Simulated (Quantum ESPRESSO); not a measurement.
# Magnetic state of NaCoO2 from several starts, part 2 of 2

Wanted: the moments of NaCoO2 and the energy of each order that was tried.

Quantum ESPRESSO 7.5; PBEsol; plane waves with GBRV 1.5 PBEsol potentials, no spin-orbit coupling.

So far: Starting point; Run 1, typed as ferro +; Start 2: antiferro q=(0,1/2,1/2) +−.

### Step 4. Run 3, typed as antiferro q=(1/2,1/2,1/2) +−

The cell is doubled to 8 atoms to hold this order.

pw.in

```
&CONTROL
  calculation = 'scf'
  prefix = 'pwscf'
  outdir = './tmp'
  pseudo_dir = './pseudo'
  disk_io = 'nowf'
/
&SYSTEM
  ibrav = 0
  nat = 8
  ntyp = 4
  ecutwfc = 40
  ecutrho = 280
  nbnd = 50
  occupations = 'smearing'
  smearing = 'fd'
  degauss = 0.00367493
  nspin = 2
  starting_magnetization(1) = 0
  starting_magnetization(2) = 0.1765
  starting_magnetization(3) = -0.1765
  starting_magnetization(4) = 0
/
&ELECTRONS
  conv_thr = 1.6d-08
  electron_maxstep = 150
  mixing_beta = 0.3
/
ATOMIC_SPECIES
Na     22.9898 na_pbesol_v1.5.uspp.F.UPF
Co1    58.9332 co_pbesol_v1.2.uspp.F.UPF
Co2    58.9332 co_pbesol_v1.2.uspp.F.UPF
O      15.9990 o_pbesol_v1.2.uspp.F.UPF
CELL_PARAMETERS angstrom
   2.8813691644    1.6635592626   10.2933102840
   0.0000000000    1.6635592626   10.2933102840
   1.4406845822   -0.8317796314   10.2933102840
ATOMIC_POSITIONS crystal
Na      0.0000000000    0.0000000000    0.0000000000
Na      0.5000000000    0.0000000000    0.0000000000
Co1     0.7500000000    0.5000000000    0.5000000000
Co2     0.2500000000    0.5000000000    0.5000000000
O       0.8847035300    0.2305929400    0.2305929400
O       0.3847035300    0.2305929400    0.2305929400
O       0.6152964700    0.7694070600    0.7694070600
O       0.1152964700    0.7694070600    0.7694070600
K_POINTS automatic
4 8 8 0 0 0
```

Command:

```
> OMP_NUM_THREADS=1 mpirun -n 4 pw.x -nk 4 -in pw.in > pw.out
```

Output:

```text
     [... lines left out ...]
Program PWSCF v.7.5 starts
     [... lines left out ...]
     number of atoms/cell      =            8
     [... lines left out ...]
     number of electrons       =        76.00
     number of Kohn-Sham states=           50
     kinetic-energy cutoff     =      40.0000  Ry
     charge density cutoff     =     280.0000  Ry
     scf convergence threshold =      1.6E-08
     [... lines left out ...]
     12 Sym. Ops., with inversion, found ( 6 have fractional translation)
     [... lines left out ...]
     number of k points=    35  Fermi-Dirac smearing, width (Ry)=  0.0037
     [... lines left out ...]
     iteration # 27     ecut=    40.00 Ry     beta= 0.30
     [... lines left out ...]
     Magnetic moment per site  (integrated on atomic sphere of radius R)
     atom   1 (R=0.088)  charge=  7.9852  magn= -0.0000
     atom   2 (R=0.088)  charge=  7.9852  magn= -0.0000
     atom   3 (R=0.074)  charge= 14.1849  magn= -0.0001
     atom   4 (R=0.074)  charge= 14.1849  magn= -0.0001
     atom   5 (R=0.074)  charge=  5.3179  magn=  0.0001
     atom   6 (R=0.074)  charge=  5.3179  magn=  0.0001
     atom   7 (R=0.074)  charge=  5.3179  magn=  0.0001
     atom   8 (R=0.074)  charge=  5.3179  magn=  0.0001
     [... lines left out ...]
     the Fermi energy is    11.2937 ev
!    total energy              =    -916.00300840 Ry
     estimated scf accuracy    <          6.9E-09 Ry
     smearing contrib. (-TS)   =      -0.00000084 Ry
     [... lines left out ...]
     total magnetization       =    -0.00 Bohr mag/cell
     absolute magnetization    =     0.00 Bohr mag/cell
     convergence has been achieved in  27 iterations
```

Run time: 5.3 min. Hardware: 4 MPI ranks of AMD EPYC 9R14 (Zen 4), shared host; peak memory 1.9 GiB.

Spin moment in the atom's sphere by atom:

```
atom  spin moment in the atom's sphere (μB)
 Na1                                 0.0000
 Na2                                 0.0000
 Co3                                -0.0001
 Co4                                -0.0001
  O5                                 0.0001
  O6                                 0.0001
  O7                                 0.0001
  O8                                 0.0001
```

Numbers from this step:

```
smearing term TS       : 1.14e-5 eV
magnetization          : 0 μB
absolute magnetization : 0 μB
final state            : non-magnetic
```

### Step 5. Run 4 (no spin polarisation)

pw.in

```
&CONTROL
  calculation = 'scf'
  prefix = 'pwscf'
  outdir = './tmp'
  pseudo_dir = './pseudo'
  disk_io = 'nowf'
/
&SYSTEM
  ibrav = 0
  nat = 4
  ntyp = 3
  ecutwfc = 40
  ecutrho = 280
  nbnd = 27
  occupations = 'smearing'
  smearing = 'fd'
  degauss = 0.00367493
/
&ELECTRONS
  conv_thr = 8d-09
  electron_maxstep = 150
  mixing_beta = 0.3
/
ATOMIC_SPECIES
Na     22.9898 na_pbesol_v1.5.uspp.F.UPF
Co     58.9332 co_pbesol_v1.2.uspp.F.UPF
O      15.9990 o_pbesol_v1.2.uspp.F.UPF
CELL_PARAMETERS angstrom
   1.4406845822    0.8317796313    5.1466551420
  -1.4406845822    0.8317796313    5.1466551420
   0.0000000000   -1.6635592627    5.1466551420
ATOMIC_POSITIONS crystal
Na      0.0000000000    0.0000000000    0.0000000000
Co      0.5000000000    0.5000000000    0.5000000000
O       0.2305929400    0.2305929400    0.2305929400
O       0.7694070600    0.7694070600    0.7694070600
K_POINTS automatic
8 8 8 0 0 0
```

Output:

```text
     [... lines left out ...]
Program PWSCF v.7.5 starts
     [... lines left out ...]
     number of atoms/cell      =            4
     [... lines left out ...]
     number of electrons       =        38.00
     number of Kohn-Sham states=           27
     kinetic-energy cutoff     =      40.0000  Ry
     charge density cutoff     =     280.0000  Ry
     scf convergence threshold =      8.0E-09
     [... lines left out ...]
     12 Sym. Ops., with inversion, found
     [... lines left out ...]
     number of k points=    65  Fermi-Dirac smearing, width (Ry)=  0.0037
     [... lines left out ...]
     iteration # 12     ecut=    40.00 Ry     beta= 0.30
     [... lines left out ...]
     the Fermi energy is    11.2938 ev
!    total energy              =    -458.00150743 Ry
     estimated scf accuracy    <          2.3E-09 Ry
     smearing contrib. (-TS)   =      -0.00000042 Ry
     [... lines left out ...]
     convergence has been achieved in  12 iterations
```

It took 17 s on 4 MPI ranks; peak memory 0.37 GiB.

Read from the output:

| Property | Result |
| --- | --- |
| smearing term TS | 5.69e-6 eV |
| final state | non-magnetic (no spin polarisation) |

### Step 6. Energies of the orders

An order is kept where moments of 0.15 μB or more survive with the typed signs; meshes match where a doubled cell samples the same k points as the first cell.

Orders:

```
                       start   final state  typed order kept  energy over the lowest (meV a seeded atom)  largest site moment (μB)  net moment (μB a cell of the first run)  mesh matched  CPU time (s)
                     ferro +  non-magnetic                no                                     0.04239                         0                                        0           yes         257.3
  antiferro q=(0,1/2,1/2) +-  non-magnetic                no                                     0.04121                         0                                        0           yes          1391
antiferro q=(1/2,1/2,1/2) +-  non-magnetic                no                                      0.0439                         0                                        0           yes          1272
        no spin polarisation  non-magnetic                 -                                           0                         0                                        0           yes         65.39
```

### Step 7. Summary of results

* lowest state found: non-magnetic (from ferro +, antiferro q=(0,1/2,1/2) +-, antiferro q=(1/2,1/2,1/2) +- and no spin polarisation)
* largest site moment: 0 μB

In words: The lowest state carries no moment, and no start kept one. This is the lowest of 4 collinear or spinless starts, no proof of the ground state. No Hubbard term acts here. In such compounds local and semilocal functionals without one often delocalise the d electrons, and can shrink or lose moments and miss the size, sign and order of the couplings.

[Logs and program files are shortened in this print: banners, set-up blocks, solver, clock and traceback lines can be left out without a mark of their own.]

[Logs are printed without paths, hosts, clocks, repeated set-up lines and the standing remarks that a program may print on its own settings, such as how far it seeks lower states.]

[Hosts, paths, dates, database ids (printed as entryN), source tags and the programs' standing remarks are cut or masked in the printed files.]

[Where a cell is said to come from a database of computed structures, the database is the Materials Project.]
